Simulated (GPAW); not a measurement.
## CaF2 (Fluorite): converging an optical spectrum

Aim: the local-field cutoff that the static response and the spectrum of CaF2 (Fluorite) need.

Method: DFT, PBE, plane-wave PAW (GPAW data sets), scalar-relativistic, RPA, optical limit, in GPAW 26.7.0.

Report form: the programs' logs are mostly left out.

## 1. The starting structure

The structure is cubic, space group Fm-3m (No. 225). Conventional cell: a = 5.462 Å, b = 5.462 Å, c = 5.462 Å, α = 90.00°, β = 90.00°, γ = 90.00°. Nearest to Ca lie 8 F at 2.37 Å. Nearest to F lie 4 Ca at 2.37 Å. Farther neighbours and most contacts between anions are not listed.

## 2. Ground state

The self-consistent density comes first; it also tells whether there is a gap, which decides the occupations and the need for a Drude term.

Input file gs.py:

```python
from ase import Atoms
from ase.dft.bandgap import bandgap
from gpaw import GPAW, PW, FermiDirac

atoms = Atoms(['Ca', 'F', 'F'],
              cell=[[0.000000000000, 2.731000000000, 2.731000000000],
                    [2.731000000000, 0.000000000000, 2.731000000000],
                    [2.731000000000, 2.731000000000, 0.000000000000]],
              scaled_positions=[[0.000000000000, 0.000000000000, 0.000000000000],
                                [0.750000000000, 0.750000000000, 0.750000000000],
                                [0.250000000000, 0.250000000000, 0.250000000000]],
              pbc=[True, True, True])
atoms.calc = GPAW(mode=PW(550), xc='PBE', kpts={'size': (8, 8, 8), 'gamma': True},
                  occupations=FermiDirac(0.05), maxiter=150, txt='gs.txt')
print('energy (eV)', atoms.get_potential_energy())
print('Fermi level (eV)', atoms.calc.get_fermi_level())
print('valence electrons', atoms.calc.get_number_of_electrons())
print('gap (eV)', bandgap(atoms.calc, output=None)[0])
print('direct gap (eV)', bandgap(atoms.calc, direct=True, output=None)[0])
atoms.calc.write('gs.gpw')
```

Launch:

```
$ OMP_NUM_THREADS=1 python gs.py
```

Run time: 12 s. Hardware: 1 thread of Arm Neoverse V1, shared host; peak memory 0.14 GiB.

There is a gap, 7.28 eV on this mesh (points off the mesh can give less), so no carriers' term is needed.

## 3. Bands for the response

At the fixed density, many empty bands are solved on the mesh of the response, since the spectrum sums over them.

Input file nscf.py:

```python
from ase.dft.bandgap import bandgap
from gpaw import GPAW, FermiDirac

calc = GPAW('gs.gpw').fixed_density(kpts={'size': (10, 10, 10), 'gamma': True}, nbands=43, convergence={'bands': 37},
                                    occupations=FermiDirac(0.001), txt='nscf.txt')
print('gap (eV)', bandgap(calc, output=None)[0])
print('direct gap (eV)', bandgap(calc, direct=True, output=None)[0])
print('top band over the Fermi level (eV)', min(calc.get_eigenvalues(kpt=k)[36] for k in range(len(calc.get_ibz_k_points()))) - calc.get_fermi_level())
calc.write('full.gpw', mode='all')
```

Launch:

```
$ OMP_NUM_THREADS=1 python nscf.py
```

It took 66 s on 1 thread; peak memory 0.19 GiB.

## 4. Dielectric function, RPA

Transitions between filled and empty bands, summed over the zone, give the optical response, so mesh, band count and broadening shape it.

The induced potential is part of this response.

Input file df.py:

```python
from gpaw.response.df import DielectricFunction

df = DielectricFunction('full.gpw', frequencies={'type': 'nonlinear', 'domega0': 0.03, 'omega2': 8},
                        ecut=70,
                        eta=0.12,
                        nbands=37,
                        txt='df.txt')
for direction in ['x']:
    df.get_dielectric_function(xc='RPA', direction=direction, filename=f'df_{direction}.csv')
```

Launch:

```
$ OMP_NUM_THREADS=1 python df.py
```

The job ended after 12 s (1 thread; peak memory 0.28 GiB).

Values under the direct gap are tails of Lorentzian lines. Table of Im ε, E ∥ x by photon energy; read off at these points:

photon energy (eV), Im ε, E ∥ x and a bar:
```
     0.00       0.00 
     0.50       0.00 
     1.00       0.00 
     1.50       0.00 
     2.00       0.00 
     2.50       0.00 
     3.00       0.01 
     3.50       0.01 
     4.00       0.01 
     4.50       0.01 
     5.00       0.01 
     5.50       0.02 
     6.00       0.02 
     6.50       0.03 
     7.00       0.05 
     7.50       0.13 #
     8.00       0.35 ##
     8.50       0.67 #####
     9.00       0.74 #####
     9.50       1.71 ############
    10.00       3.69 ##########################
    10.50       4.18 ##############################
    10.74       4.22 ##############################
    11.00       3.25 #######################
    11.50       2.48 ##################
    12.00       2.06 ###############
    12.50       1.42 ##########
    13.00       0.72 #####
    13.50       0.34 ##
```

The Im ε, E ∥ x has its highest peak at 10.7 eV. 

## 5. Local-field cutoff

This series holds local fields. The dielectric matrix grows with this cutoff, and its cost grows faster.

df.py: that of step 4 with these lines changed.

```diff
@@ -3,3 +3,3 @@
 df = DielectricFunction('full.gpw', frequencies={'type': 'nonlinear', 'domega0': 0.03, 'omega2': 8},
-                        ecut=70,
+                        ecut=20,
                         eta=0.12,
```

The other runs of the series differ from it in this setting alone.

```csv
local-field cutoff,"electronic dielectric constant ε∞, mean over x, y and z (by symmetry where fewer were run)",against the last (%),main peak (eV),curve against the last (%),time,memory (GiB)
20 eV,2.248,+5.26,10.45,12.1,78 s,0.2
35 eV,2.234,+4.63,10.72,8.9,79 s,0.2
50 eV,2.185,+2.32,10.72,8.3,78 s,0.21
70 eV,2.16,+1.12,10.73,6.0,78 s,0.28
90 eV,2.16,+1.12,10.73,6.0,80 s,0.3
110 eV,2.144,+0.38,10.73,2.9,85 s,0.5
140 eV,2.142,+0.28,10.73,1.7,92 s,0.86
180 eV,2.14,+0.23,10.73,1.2,1.8 min,1.4
230 eV,2.136,+0.00,10.73,0.0,2.3 min,2.8
```

The curve's departure is the area between Im ε of a run and of the last, over the area under the last, as far as both reach. Times are for 1 thread of Arm Neoverse V1, shared host, the bands' step included.

The runs together. The Im ε by photon energy; read off at these points:

| photon energy (eV) | 20 eV | 90 eV | 230 eV |
| --- | --- | --- | --- |
| 0.00 | 0 | 0 | 0 |
| 0.50 | 9.1e-4 | 8.5e-4 | 8.1e-4 |
| 1.00 | 0.00185 | 0.00171 | 0.00164 |
| 1.50 | 0.00284 | 0.00263 | 0.00251 |
| 2.00 | 0.00390 | 0.00362 | 0.00346 |
| 2.50 | 0.00508 | 0.00471 | 0.00450 |
| 3.00 | 0.00643 | 0.00596 | 0.00568 |
| 3.50 | 0.00800 | 0.00742 | 0.00706 |
| 4.00 | 0.00988 | 0.00917 | 0.00872 |
| 4.50 | 0.0122 | 0.0113 | 0.0108 |
| 5.00 | 0.0152 | 0.0141 | 0.0134 |
| 5.50 | 0.0193 | 0.0179 | 0.0168 |
| 6.00 | 0.0250 | 0.0232 | 0.0218 |
| 6.50 | 0.0341 | 0.0316 | 0.0294 |
| 7.00 | 0.0516 | 0.0481 | 0.0441 |
| 7.50 | 0.133 | 0.126 | 0.112 |
| 8.00 | 0.362 | 0.346 | 0.304 |
| 8.50 | 0.694 | 0.661 | 0.571 |
| 9.00 | 0.796 | 0.735 | 0.628 |
| 9.50 | 1.97 | 1.69 | 1.49 |
| 10.00 | 4.13 | 3.69 | 3.38 |
| 10.50 | 4.49 | 4.24 | 4.18 |
| 10.74 | 4.40 | 4.26 | 4.26 |
| 11.00 | 3.29 | 3.28 | 3.23 |
| 11.50 | 2.62 | 2.48 | 2.42 |
| 12.00 | 2.13 | 2.04 | 2.10 |
| 12.50 | 1.37 | 1.43 | 1.57 |
| 13.00 | 0.699 | 0.718 | 0.780 |
| 13.50 | 0.338 | 0.345 | 0.370 |

From 110 eV on, the result stays within 1 % of the last run, at 60 % of its time. The whole curve is within 5 % from 110 eV on.

## 6. What came out

| Item | Value |
| --- | --- |
| local-field cutoff | 110 eV (2.144, 85 s) |

**Reading.** Settings that hold the static response within 1 %: local-field cutoff: 110 eV. The cheapest run is off by 5.3 %. For the whole curve within 5 %: local-field cutoff: 110 eV. The other settings weren't varied here. Convergence concerns the numerics only. Excitons and phonon-assisted transitions are missing; PBE gaps are as a rule too small, which pulls the onset down and ε∞ up. The sum runs over mesh points, so small or evenly spaced maxima can still be ripples of the mesh. In this version of GPAW the matrix elements of the optical limit are incomplete, which can lower ε − 1 by up to a tenth where first-row anions or d states rule, and shift it by more in d metals.

[Machine, clock and banner lines and Python warnings are left out of the logs.]

[Logs are printed without paths, hosts, clocks, repeated set-up lines and the standing remarks that a program may print on its own settings, such as how far it seeks lower states.]

[Hosts, paths, dates, database ids (printed as entryN), source tags and the programs' standing remarks are cut or masked in the printed files.]
